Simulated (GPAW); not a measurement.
# MgF2 (Sellaite): G0W0 with GPAW, start to end

How does a plane-wave GW calculation on MgF2 (Sellaite) run from the first input to the gap?

Method: LDA and many-body steps on it, plane waves, in GPAW 26.7.0.

Report form: the programs' logs are mostly left out.

## 1. Set-up

Symmetry: P4_2/mnm, No. 136, tetragonal system. The conventional cell has a = 4.625 Å, b = 4.625 Å, c = 3.052 Å, α = 90.00°, β = 90.00°, γ = 90.00°. Nearest to Mg lie 6 F at 1.98 to 2.00 Å. Nearest to F lie 3 Mg at 1.98 to 2.00 Å. Farther neighbours and most contacts between anions are not listed.

The cell and positions come from the Crystallography Open Database and are kept as given unless a step says otherwise.

## 2. Ground state

This step: GPAW 26.7.0; DFT, LDA, plane waves, PAW.

The ground-state density comes first.

File run.py:

```python
import json
import numpy as np
from gpaw.mpi import world
from ase import Atoms
from gpaw import GPAW, PW, FermiDirac

atoms = Atoms(['Mg', 'Mg', 'F', 'F', 'F', 'F'],
    cell=[[4.6250000000, 0.0000000000, 0.0000000000],
      [0.0000000000, 4.6250000000, 0.0000000000],
      [0.0000000000, 0.0000000000, 3.0520000000]],
    scaled_positions=[[0.0000000000, 0.0000000000, 0.0000000000],
      [0.5000000000, 0.5000000000, 0.5000000000],
      [0.3030000000, 0.3030000000, 0.0000000000],
      [0.1970000000, 0.8030000000, 0.5000000000],
      [0.6970000000, 0.6970000000, 0.0000000000],
      [0.8030000000, 0.1970000000, 0.5000000000]],
    pbc=(True, True, True))
calc = GPAW(mode=PW(600),
    xc='LDA',
    kpts={'size': (6, 6, 8), 'gamma': True},
    occupations=FermiDirac(0.001),
    nbands=-9,
    convergence={'density': 1e-6, 'bands': -3},
    maxiter=100,
    txt='gs.txt')
atoms.calc = calc
res = {'energy': atoms.get_potential_energy()}
kpts = calc.get_ibz_k_points()
res['kpts'] = kpts
res['eigenvalues'] = [calc.get_eigenvalues(kpt=k) for k in range(len(kpts))]
res['n_electrons'] = calc.get_number_of_electrons()
calc.write('gs.gpw')

if world.rank == 0:
    with open('result.json', 'w') as f:
        json.dump(res, f, default=lambda x: x.tolist())
```

Started as:

```sh
$ mpirun -n 8 gpaw python run.py
```

Elapsed: 21 s, on 8 MPI ranks of AMD EPYC 7R43, shared host; peak memory 1.5 GiB.

Numbers from this step:

```yaml
total_energy: -34.50 eV
gap: 6.767 eV
k_of_the_valence_top: 0, 0, 0
k_of_the_conduction_bottom: 0, 0, 0
least_direct_gap: 6.767 eV
```

The gap is direct, at Γ.

## 3. Bands along the symmetry lines

The cheap functional maps the bands first; the places of the edges decide which points the dearer methods must see.

File run.py:

```python
import json
import numpy as np
from gpaw.mpi import world
from gpaw import GPAW

path = [[0.000000, 0.000000, 0.000000],
    [0.000000, 0.062500, 0.000000],
    [0.000000, 0.125000, 0.000000],
    [0.000000, 0.187500, 0.000000],
    [0.000000, 0.250000, 0.000000],
    [0.000000, 0.312500, 0.000000],
    [0.000000, 0.375000, 0.000000],
    [0.000000, 0.437500, 0.000000],
    [0.000000, 0.500000, 0.000000],
    [0.062500, 0.500000, 0.000000],
    [0.125000, 0.500000, 0.000000],
    [0.187500, 0.500000, 0.000000],
    [0.250000, 0.500000, 0.000000],
    [0.312500, 0.500000, 0.000000],
    [0.375000, 0.500000, 0.000000],
    [0.437500, 0.500000, 0.000000],
    [0.500000, 0.500000, 0.000000],
    [0.437500, 0.437500, 0.000000],
    [0.375000, 0.375000, 0.000000],
    [0.312500, 0.312500, 0.000000],
    [0.250000, 0.250000, 0.000000],
    [0.187500, 0.187500, 0.000000],
    [0.125000, 0.125000, 0.000000],
    [0.062500, 0.062500, 0.000000],
    [0.000000, 0.000000, 0.000000],
    [0.000000, 0.000000, 0.062500],
    [0.000000, 0.000000, 0.125000],
    [0.000000, 0.000000, 0.187500],
    [0.000000, 0.000000, 0.250000],
    [0.000000, 0.000000, 0.312500],
    [0.000000, 0.000000, 0.375000],
    [0.000000, 0.000000, 0.437500],
    [0.000000, 0.000000, 0.500000],
    [0.000000, 0.062500, 0.500000],
    [0.000000, 0.125000, 0.500000],
    [0.000000, 0.187500, 0.500000],
    [0.000000, 0.250000, 0.500000],
    [0.000000, 0.312500, 0.500000],
    [0.000000, 0.375000, 0.500000],
    [0.000000, 0.437500, 0.500000],
    [0.000000, 0.500000, 0.500000],
    [0.062500, 0.500000, 0.500000],
    [0.125000, 0.500000, 0.500000],
    [0.187500, 0.500000, 0.500000],
    [0.250000, 0.500000, 0.500000],
    [0.312500, 0.500000, 0.500000],
    [0.375000, 0.500000, 0.500000],
    [0.437500, 0.500000, 0.500000],
    [0.500000, 0.500000, 0.500000],
    [0.437500, 0.437500, 0.500000],
    [0.375000, 0.375000, 0.500000],
    [0.312500, 0.312500, 0.500000],
    [0.250000, 0.250000, 0.500000],
    [0.187500, 0.187500, 0.500000],
    [0.125000, 0.125000, 0.500000],
    [0.062500, 0.062500, 0.500000],
    [0.000000, 0.000000, 0.500000],
    [0.000000, 0.500000, 0.000000],
    [0.000000, 0.500000, 0.062500],
    [0.000000, 0.500000, 0.125000],
    [0.000000, 0.500000, 0.187500],
    [0.000000, 0.500000, 0.250000],
    [0.000000, 0.500000, 0.312500],
    [0.000000, 0.500000, 0.375000],
    [0.000000, 0.500000, 0.437500],
    [0.000000, 0.500000, 0.500000],
    [0.500000, 0.500000, 0.000000],
    [0.500000, 0.500000, 0.062500],
    [0.500000, 0.500000, 0.125000],
    [0.500000, 0.500000, 0.187500],
    [0.500000, 0.500000, 0.250000],
    [0.500000, 0.500000, 0.312500],
    [0.500000, 0.500000, 0.375000],
    [0.500000, 0.500000, 0.437500],
    [0.500000, 0.500000, 0.500000]]
calc = GPAW('gs.gpw').fixed_density(kpts=path,
    symmetry='off',
    nbands=34,
    convergence={'bands': 30},
    txt='bands.txt')
res = {}
kpts = calc.get_ibz_k_points()
res['kpts'] = kpts
res['eigenvalues'] = [calc.get_eigenvalues(kpt=k) for k in range(len(kpts))]
res['n_electrons'] = calc.get_number_of_electrons()

if world.rank == 0:
    with open('result.json', 'w') as f:
        json.dump(res, f, default=lambda x: x.tolist())
```

Started as:

```sh
$ mpirun -n 8 gpaw python run.py
```

Elapsed: 23 s, on 8 MPI ranks; peak memory 1.6 GiB; 3 min of CPU time.

This step gave:

```
gap                        : 6.767 eV
k of the valence top       : 0, 0, 0
k of the conduction bottom : 0, 0, 0
least direct gap           : 6.767 eV
```

The gap is 6.767 eV, as in the run before at this level.

The electronic bands at the labelled points (eV, zero at the top of the highest filled band):

```tsv
point	band 21	band 22	band 23	band 24	band 25	band 26	band 27	band 28
Γ	-0.74	-0.33	-0.33	0.00	6.77	11.85	11.85	13.30
halfway	-0.85	-0.81	-0.37	-0.15	7.52	10.91	12.24	13.46
X	-0.99	-0.99	-0.39	-0.39	9.18	9.18	13.09	13.09
halfway	-1.09	-1.09	-0.53	-0.53	9.68	9.68	12.34	12.34
M	-0.98	-0.98	-0.80	-0.80	10.90	10.90	10.94	10.94
halfway	-1.10	-0.89	-0.50	-0.28	8.17	11.29	11.34	13.32
Γ	-0.74	-0.33	-0.33	0.00	6.77	11.85	11.85	13.30
halfway	-1.65	-0.53	-0.53	-0.31	8.42	13.09	13.09	13.64
Z	-1.19	-1.19	-0.88	-0.88	11.50	11.50	14.55	14.55
halfway	-0.97	-0.97	-0.79	-0.79	11.78	11.78	14.08	14.08
R	-0.75	-0.75	-0.68	-0.68	12.38	12.38	13.11	13.11
halfway	-0.73	-0.73	-0.58	-0.58	12.51	12.51	13.12	13.12
A	-0.62	-0.62	-0.49	-0.49	12.90	12.90	12.95	12.95
halfway	-0.91	-0.79	-0.72	-0.71	11.95	12.06	13.81	14.16
Z	-1.19	-1.19	-0.88	-0.88	11.50	11.50	14.55	14.55
jump to X	-0.99	-0.99	-0.39	-0.39	9.18	9.18	13.09	13.09
halfway	-0.94	-0.94	-0.49	-0.49	10.34	10.34	14.16	14.16
R	-0.75	-0.75	-0.68	-0.68	12.38	12.38	13.11	13.11
jump to M	-0.98	-0.98	-0.80	-0.80	10.90	10.90	10.94	10.94
halfway	-0.71	-0.71	-0.64	-0.64	11.73	11.73	11.86	11.86
A	-0.62	-0.62	-0.49	-0.49	12.90	12.90	12.95	12.95
```

## 4. Empty states on the mesh, 4×4×6 mesh, 158 bands

The sums over transitions need many empty states on a uniform mesh; this step solves for them.

File run.py:

```python
import json
import numpy as np
from gpaw.mpi import world
from gpaw import GPAW

calc = GPAW('gs.gpw').fixed_density(kpts={'size': (4, 4, 6), 'gamma': True},
    parallel={'domain': 1, 'band': 1},
    txt='nscf.txt')
calc.diagonalize_full_hamiltonian(nbands=158)
calc.write('full.gpw', mode='all')
res = {}
kpts = calc.get_ibz_k_points()
res['kpts'] = kpts
res['eigenvalues'] = [calc.get_eigenvalues(kpt=k) for k in range(len(kpts))]
res['n_electrons'] = calc.get_number_of_electrons()

if world.rank == 0:
    with open('result.json', 'w') as f:
        json.dump(res, f, default=lambda x: x.tolist())
```

Started as:

```sh
$ mpirun -n 8 gpaw python run.py
```

Run time: 48 s. Hardware: 8 MPI ranks; peak memory 4.5 GiB.

Numbers from this step:

- gap: 6.767 eV
- k of the valence top: 0, 0, 0
- k of the conduction bottom: 0, 0, 0
- least direct gap: 6.767 eV
- k points computed: 28
- lowest point of the top converged band, above the valence top: 88.7252 eV

On this mesh the gap is 6.767 eV.

## 5. Screening and self-energy, 4×4×6 mesh, 148 bands, screening to 100 eV

Now the one-shot GW correction: screening in the RPA, then the self-energy of the levels asked for.

This step: G0W0 on LDA, plane waves, PAW.

File run.py:

```python
import json
import numpy as np
from gpaw.mpi import world
from gpaw.response.g0w0 import G0W0

gw = G0W0('full.gpw',
    filename='gw',
    kpts=[0],
    bands=(22, 26),
    ecut=100,
    nbands=148,
    integrate_gamma='WS',
    ppa=True)
gw.calculate()
res = {mode: {k: v for k, v in r.items() if k != 'sigma_eskwn'}
       for mode, r in gw.all_results.items()}

if world.rank == 0:
    with open('result.json', 'w') as f:
        json.dump(res, f, default=lambda x: x.tolist())
```

Started as:

```sh
$ mpirun -n 8 gpaw python run.py
```

The job ended after 3.2 min (8 MPI ranks; peak memory 2.7 GiB; 26 min of CPU time).

Numbers from this step:

* G0W0 gap on the points computed: 11.11 eV
* least direct G0W0 gap on the computed points: 11.11 eV
* Z at the valence top: 0.8243
* Z at the conduction bottom: 0.8952
* starting gap on the mesh: 6.767 eV
* k of the valence top: 0, 0, 0
* k of the conduction bottom: 0, 0, 0

The gap on the mesh goes from 6.77 eV to 11.11 eV, a correction of +4.34 eV.

Limits: finite bands, cutoff and mesh. v1 is the top filled band, c1 the lowest empty one. Levels before and after the correction, in eV, zero at the valence-band top of each column:

```tsv
	conduction bottom	valence top
Kohn-Sham	6.77	0.00
G0W0	11.11	0.00
```

```tsv
	level	energy (eV)
Kohn-Sham	Γ v2	-0.326
Kohn-Sham	Γ v1	0.000
Kohn-Sham	Γ c1	6.767
Kohn-Sham	Γ c2	11.849
G0W0	Γ v2	-0.290
G0W0	Γ v1	0.000
G0W0	Γ c1	11.107
G0W0	Γ c2	16.503
```

## 6. Where the time went

Times are wall times on 8 MPI ranks of AMD EPYC 7R43, shared host, good to a factor of about two.

```tsv
step	time	share	memory (GiB)
ground state	21 s	7 %	1.5
bands along the symmetry lines	23 s	8 %	1.6
empty states on the mesh	48 s	17 %	4.5
screening and self-energy	3.2 min	68 %	2.7
```

## 7. What came out

```json
{
 "LDA gap": "6.77 eV, direct",
 "G0W0 gap on the mesh": "11.11 eV",
 "GW settings": "4×4×6 mesh, 148 bands, screening to 100 eV, Godby-Needs plasmon pole",
 "known limits": "not at the basis limit"
}
```

In words: G0W0 moves the gap on the mesh from 6.77 eV to 11.11 eV (+4.34 eV), with Z of 0.82 and 0.90 at the edges. Only 1 of the mesh's irreducible points was corrected, so a valley elsewhere could overtake. The dearest step here is «screening and self-energy». Bands and cutoff are finite, so the gap is not at the basis limit. The miss can reach some tenths of an eV and take either sign; the mesh is an error of its own. These stock PAW sets were not made for GW. In the G0W0 run levels were corrected at 1 k point alone, so a gap called «on the mesh» is the least over those, and an edge elsewhere would be missed.

[Paths, hosts, dates, memory and timing lines, banners, echoed tables and standing remarks are left out of the program output.]

[Logs are printed without paths, hosts, clocks, repeated set-up lines and the standing remarks that a program may print on its own settings, such as how far it seeks lower states.]

[Runs of the session that timed out or met a known fault of the program may be left out.]

[Hosts, paths, dates, database ids (printed as entryN), source tags and the programs' standing remarks are cut or masked in the printed files.]
